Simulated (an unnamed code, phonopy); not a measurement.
# Calculated records

```cif
data_sro
_symmetry_space_group_name_H-M 'Fm-3m'
_symmetry_Int_Tables_number 225
_cell_length_a 5.0642
_cell_length_b 5.0642
_cell_length_c 5.0642
_cell_angle_alpha 90.000
_cell_angle_beta 90.000
_cell_angle_gamma 90.000
_cell_volume 129.88
loop_
_atom_site_label
_atom_site_type_symbol
_atom_site_symmetry_multiplicity
_atom_site_Wyckoff_symbol
_atom_site_fract_x
_atom_site_fract_y
_atom_site_fract_z
_atom_site_occupancy
Sr1 Sr 4 b 0.50000 0.00000 0.00000 1
O1 O 4 a 0.00000 0.00000 0.00000 1
_calc_subject 'How SrO (Fm-3m) expands on warming'
_calc_method 'DFT LDA, scalar-relativistic, plane waves, PAW'
_calc_program 'unnamed code and phonopy 4.10.0'
_calc_settings_of_one_run 'cutoff 487.2 eV, 12×12×12 k-mesh, fixed occupations, highest temperature 1200 K, menu sort converge, 4×4×4 q-mesh'
_calc_cost '7 runs, 25 min in all on 4 threads of Arm Neoverse V2, shared host (the runs of this entry)'
_calc_notes 'The database entry behind the starting cell differs from later determinations by our own check (about 0.5 % short). The program’s warnings: thermal expansion settings.'
_calc_settings_of_these_figures 'LDA, 487.2 eV, k 12×12×12, q 4×4×4'
_calc_volume_expansion_coefficient_at_298_k '37.71 1e-6/K'
_calc_c_p_at_298_k '22.79 J/mol-atom/K'
_calc_entropy_at_298_k '27.20 J/mol-atom/K'
_calc_isothermal_bulk_modulus_at_298_k '96.62 GPa'
_calc_grueneisen_parameter_at_298_k '1.612'
_calc_volume_at_298_k '16.45 Å³/atom'
_calc_principal_linear_expansion_coefficients_at_298_k '12.57, 12.57, 12.57 1e-6/K'
```

[Logs are printed without paths, hosts, clocks, repeated set-up lines and the standing remarks that a program may print on its own settings, such as how far it seeks lower states.]

[Hosts, paths, dates, database ids (printed as entryN), source tags and the programs' standing remarks are cut or masked in the printed files.]

[A step with changed settings may run another functional than the one named; its input shows which.]
